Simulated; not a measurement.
# The substitutional impurity Ta_C in C (Fd-3m) at charge −1, part 2 of 2

Wanted: the geometry of Ta_C at charge −1 in C (Fd-3m), and the states that it brings. We take a cell of 128 host atoms with 1 C taken out and 1 Ta put in.

Plane-wave PAW DFT, PBEsol; relaxation and single points of a defect supercell at fixed charge in a uniform background.

So far: Set-up; Relaxation, PBEsol.

## (3) Single point on the relaxed structure

Level of this step: plane-wave PAW DFT, PBEsol; single point of a charged defect supercell on the structure relaxed with PBEsol; PAW set soft_1.

Defect states can disperse in a cell of this size, so the energy is taken again at a 2×2×2 shifted mesh, on the relaxed structure. This run also reports how far each state near the gap is spread.

The sampling is now a 2×2×2 shifted mesh.

The input, qm1.point/input.yaml:

```yaml
crystal:
  checkpoint: "../qm1.relax.run"
  host: checkpoint
total_charge: -1
basis:
  ecutwfc: 420
  xc_grid: 2
hamiltonian:
  xc: pbesol
  pseudopotentials: { kind: paw, paw: { folder: soft_1 }, xc_functional: pbe }
kpoints:
  mp_grid: { grid: [2, 2, 2], shift: [0.5, 0.5, 0.5] }
scf:
  occupations: { method: fermi_dirac, width: 0.01 }
  max_iter: 100
output:
  forces: true
  eigenvalues: true
  charged_corrections:
    epsilon: 5.87
    static_epsilon: 5.87
    defect_position: [0.5, 0.5, 0.5]
  eigenstates: { localisation: true }
  populations: true
  band_densities: [{ bands: [v1, v1] }, { bands: [c1, c1] }]
  write_density: true
  write_potential: true
  volumetric_format: npy
checkpoint:
  read: "../qm1.relax.run"
  write: "../qm1.point.run"
  compress: false
  write_wavefunctions: false
  write_every: 100000
```

Command:

```console
$ dft run input.yaml --threads 4 --pin off --max-ram 7536MiB --backend cpu --events-out ev --progress --plain --runs-dir out
```

Numbers of over 12 decimals in the logs are rounded to 6 here.

The program printed:

```text
[...]
crystal.checkpoint: the structure is that of <dir>, a `relax` run, at its step 9: its result, under pbesol at a charge of -1 e; 128 atoms read, 0 with a starting moment; crystal.structure_sha256 for this input is
[...]
Crystal: 128 atoms, lattice volume = 718.100 Å³
Basis set: ecut = 420 eV, 14163 PW (Γ), exchange–correlation on 144×144×144 points (8 copies of the dense FFT grid, shifted against one another)
Bands: 389, of which v1, the nominal top of the filled ones, is band 261 counted from 1 (260 counted from 0)
Symmetry: 1 space group operations
[...]
k-points: 4 of 8 (time reversal used)
[...]
Stability of the state it starts from, as read at its close in the unpolarized treatment: not read negative (Ritz values of 1 − χ₀K, real part plus size of imaginary part, from 1.1 to 1.1, by its mixing steps under no symmetry)
[...]
iter 1 solved again at ethr=6.01e-6 eV; its pass at ethr=3.10e-3 eV (dr2=3.14e-2 eV) is discarded
[...]
SCF iter   8: F=-41102.847003 eV  HF=-41102.847003 eV  |F-HF|=1.14e-9  |Δ(HF+E_count)|=   4.14e-8  Δρ=5.70e-7  dr2=1.98e-9  ethr=1.92e-11  ⟨swp⟩=6.0  Hψ=7515  notcnv=0
SCF 1 converged in 8 iterations: F = -41102.847003 eV  dr2 = 1.98e-9
[...]
SCF converged after 8 iterations
Free energy (F): -41102.847003 eV
[...]
Internal energy: -41102.837438 eV  (E = F + TS)
E sigma→0 (E₀):  -41102.842221 eV
Entropy (-TS):   -0.009566 eV (-0.075 meV/atom)
Fermi energy:    17.454916 eV
[...]
--- Forces (eV/Å), atoms counted from 1 ---
  atom   1  C      0.03248452     0.03177719     0.03184552
  atom   2  C     -0.02786072    -0.02791138    -0.02802625
  [... 51 atoms left out ...]
  atom  54  C     -0.30046571     0.07415768    -0.13185731
  atom  55  C      0.17676063    -0.10341888    -0.04096349
  [... 5 atoms left out ...]
  atom  61  C      0.20529583    -0.11172293    -0.00342684
  [... 16 atoms left out ...]
  atom  78  C     -0.13775145    -0.29776192     0.06555349
  [... 5 atoms left out ...]
  atom  84  C      0.06643659    -0.13500686    -0.30023230
  atom  85  Ta     0.31129853     0.32013580     0.31666959
  atom  86  C     -0.11954670    -0.12523823    -0.12297933
  [... 4 atoms left out ...]
  atom  91  C     -0.10161880    -0.04225862     0.17520161
  [... 17 atoms left out ...]
  atom 109  C     -0.04353262     0.17716342    -0.10221809
  [... 5 atoms left out ...]
  atom 115  C     -0.10982286    -0.00702190     0.20300073
  [... 13 atoms left out ...]
  max |Σ_I F_I| component: 1.19e-5 eV/Å
--- Charged-cell corrections in eV (Makov–Payne, q = -1.000 e, ε = 5.870) ---
[...]
E_corr1          = +0.395605  (monopole, q²α_M/2εL)
[...]
--- Band table (eV) ---
[...]
[... further k-points left out ...]
--- Löwdin populations: 128 sites ---
  site symbol       q [e]
     0      C      3.9924
     1      C      3.9929
  [... 51 atoms left out ...]
    53      C      4.1651
    54      C      3.9959
  [... 5 atoms left out ...]
    60      C      3.9951
  [... 16 atoms left out ...]
    77      C      4.1653
  [... 5 atoms left out ...]
    83      C      4.1652
    84     Ta     12.4530
    85      C      4.1670
  [... 4 atoms left out ...]
    90      C      3.9960
  [... 17 atoms left out ...]
   108      C      3.9958
  [... 5 atoms left out ...]
   114      C      3.9950
  [... 13 atoms left out ...]
  spilling = 0.003407 (of n_electrons = 522.000000)
--- Band densities, each state counted as filled ---
  window                                       electrons  max residual (eV)  cut levels
  bands: [v1, v1]                               2.000000             3.3e-9           0
  bands: [c1, c1]                               2.000000             2.1e-4           0
```

Wall time 2.9 min (4 threads of Arm Neoverse V1, shared host); peak memory 4.9 GiB.

Under PBEsol at a 2×2×2 shifted mesh the largest force component on this structure is 0.32 eV/Å, so it isn't at rest in these settings.

States next to the filling edge at the first k-point, on the run's own zero (eigenstates.tsv). The participation number counts the atoms that a state is spread over, of 128; bands count from 0.

| spin | band | energy (eV) | occupation | participation | largest share on | share |
| --- | --- | --- | --- | --- | --- | --- |
| both | 256 | 13.400 | 2.00 | 95.9 | C54 | 0.04 |
| both | 257 | 14.033 | 2.00 | 7.8 | C86 | 0.30 |
| both | 258 | 14.131 | 2.00 | 13.1 | C78 | 0.18 |
| both | 259 | 14.135 | 2.00 | 12.9 | C54 | 0.18 |
| both | 260 | 17.368 | 2.00 | 5.7 | Ta85 | 0.41 |
| both | 261 | 17.373 | 2.00 | 5.6 | Ta85 | 0.41 |
| both | 262 | 18.349 | 0.00 | 119.5 | Ta85 | 0.02 |
| both | 263 | 18.352 | 0.00 | 119.3 | Ta85 | 0.02 |
| both | 264 | 18.407 | 0.00 | 111.5 | C44 | 0.02 |
| both | 265 | 18.447 | 0.00 | 121.7 | C2 | 0.01 |
| both | 266 | 18.458 | 0.00 | 110.4 | Ta85 | 0.03 |

Valence electrons by atom (Löwdin), nearest atoms first, with the excess over far atoms of the same element, which can also hold differences between inequivalent host sites (the log counts sites from 0):

| atom | distance from the centre (Å) | electrons | excess |
| --- | --- | --- | --- |
| Ta85 | 0.00 | 12.453 | - |
| C84 | 1.88 | 4.165 | 0.172 |
| C86 | 1.88 | 4.167 | 0.174 |
| C78 | 1.88 | 4.165 | 0.172 |
| C54 | 1.88 | 4.165 | 0.172 |
| C91 | 2.57 | 3.996 | 0.003 |
| C109 | 2.57 | 3.996 | 0.003 |
| C55 | 2.57 | 3.996 | 0.003 |

Electrostatic potential energy in the ac plane at fractional y = 0.500, through the centre, with atoms of C and Ta within 0.45 Å of it. With pseudopotentials it is smooth inside the atoms' cores, unlike the true potential.

Ten even steps from '0' (-46 eV) to '9' (14 eV), each cell a mean:
```
0279984127998412799840279984
6689999768999976899986689999
8779999877999987799998779999
8646888865698886468888646888
5766752576685346668634766753
0488850048896103788500488850
0279984138998512799841279984
7689998778999977899997689999
8789999879999998789999779999
8647988777876678778888646888
5656753578863125888634766763
0488840058972002699610378850
1279983138985201489851279984
6689998668998643589997689999
8779999877999987789999779999
8646998864699998899998647998
5766853576686468778645766863
0488850048885004778610488850
1279984127998302799840179984
6689998668999865799986579999
8779999877999987799999779999
8646988864698886479988646888
5766863576685357568635755763
0488850048885004888500488850
```
Columns run along a (10.1 Å; values clipped at the 3rd and 97th percentile), rows up along c (10.1 Å). Atoms in or near the plane, at fractional coordinates: C at (0.00, 0.00), C at (0.00, 0.25), C at (0.00, 0.50), C at (0.00, 0.75), C at (0.25, 0.00), C at (0.25, 0.25), C at (0.24, 0.50), C at (0.24, 0.75), C at (0.50, 0.00), C at (0.50, 0.24), Ta at (0.50, 0.50), C at (0.50, 0.75), C at (0.75, 0.00), C at (0.75, 0.24) and more.

Valence density in the ac plane at fractional y = 0.500, through the centre, with atoms of C and Ta within 0.45 Å of it. It is the smooth field of the valence electrons, not physical close to the nuclei.

Ten even steps from '_' (0.2 e/Å³) to '@' (4.6 e/Å³), each cell a mean:
```
----..______::----..____..::----..____..::----..____..::
::::..________::::..________::::..________::::..________
..::::..______..::..________..::::________..::..________
..::::::........::::..........::::..........::::........
::::::::::--::::::::::::::::--::::::::::::::::::::::::::
----......::----::......::------......::------......::--
----..____..::--::..______::----..______::----..____..::
::::..______..::::..________..::..________::::..________
..::..________......__________......______..::..________
..::::..................::--................::::::......
::::::::::::::::::....::##@@##--....::::::::::::::::::::
----......------::..__::##@@@@%%--__..::------::....::--
----..____..::--::..____--%%@@@@++______::----..____..::
::::..______..::::..______::++**--________::::..________
..::..________..::..________..::..________..::..________
..::::....____..::::....______......______..::::....____
::::::::::::::::::::::::::::::::::....::::::::::::::::::
----......::------......::------::....::------......::--
----..____..::----..____..::----..____..::----..____..::
::::..________::::..______..::--..________::--..________
..::..________..::..________..::::________..::::..______
..::::....__....::::....__....::::....____..::::....____
::::::::::::::::::::::::::::::::::::::::::::::::::::::::
----......::------......::------......::------......::--
```
Columns run along a (10.1 Å), rows up along c (10.1 Å). Atoms in or near the plane, at fractional coordinates: C at (0.00, 0.00), C at (0.00, 0.25), C at (0.00, 0.50), C at (0.00, 0.75), C at (0.25, 0.00), C at (0.25, 0.25), C at (0.24, 0.50), C at (0.24, 0.75), C at (0.50, 0.00), C at (0.50, 0.24), Ta at (0.50, 0.50), C at (0.50, 0.75), C at (0.75, 0.00), C at (0.75, 0.24) and more.

From the caveats of place-levels on the PBEsol run of this state at a 2×2×2 shifted mesh, each cut to its opening words:

- charge −1: how wide its charge is, is not read beside other atoms or cores, and a band state would take no correction
- charge −1: its alignment with the host at atomic sites is doubtful: the mean over the far sites moves by +0.0618 eV from their farther parts to their nearer, more than [...]

## (4) Results

```
charge                                                                 : −1
total moment                                                           : none, the run has no spin polarisation
energy over the lowest state of this charge, uncorrected               : 0.25 eV
energy gained in the first finished relaxation of this state as set up : 26.42 eV, from the randomly displaced start
largest displacement from the ideal sites                              : 0.35 Å
neighbours of Ta85                                                     : C 1.88, C 1.88, C 1.88, C 1.88, C 2.57, C 2.57, C 2.57, C 2.57, C 2.57, C 2.57, C 2.57, C 2.57, C 2.57, C 2.58 Å
correction by place-levels, image charge and alignment (PBEsol)        : -0.04 eV
move of Ta85 off its site                                              : 0.01 Å
states at the filling edge                                             : filled in part
```

What this shows: At charge −1 the cell relaxes by 26.42 eV from its start (a figure that depends in part on that start) in its first finished relaxation; after the last one (PBEsol) atoms stand up to 0.35 Å from the ideal sites. place-levels (PBEsol) holds charge −1 at 2 μB (lowest) and 0 μB (0.23 eV over the lowest), and puts (0/−1) at 3.38 eV above the valence top, with a gap of 4.02 eV. Another run of this charge, with another spin or start, lies 0.25 eV lower under PBEsol at a 2×2×2 shifted mesh, so this is not the ground state. The energy fell by 26.417 eV from the randomly displaced start; against the sites as typed, C54 ends farthest off, by 0.35 Å, once the mean shift is taken out. Under PBEsol at a 2×2×2 shifted mesh, some levels at the filling edge are filled in part, under a smearing of 0.01 eV. Keep in mind: PBEsol makes the gap too small and tends to spread out bound carriers; spin–orbit coupling, which can matter with heavy atoms, is left out; force components of up to 0.32 eV/Å remain in a run at the final settings.

[Logs are printed without paths, hosts, clocks, repeated set-up lines and the standing remarks that a program may print on its own settings, such as how far it seeks lower states.]

[Hosts, paths, dates, database ids (printed as entryN), source tags and the programs' standing remarks are cut or masked in the printed files.]

[A defect's name tells the site on which it was built; relaxed atoms can leave that site.]

[For some hosts the program warned that the k-mesh of the response run may be too coarse for force constants and the static dielectric constant; such warnings are not shown here.]
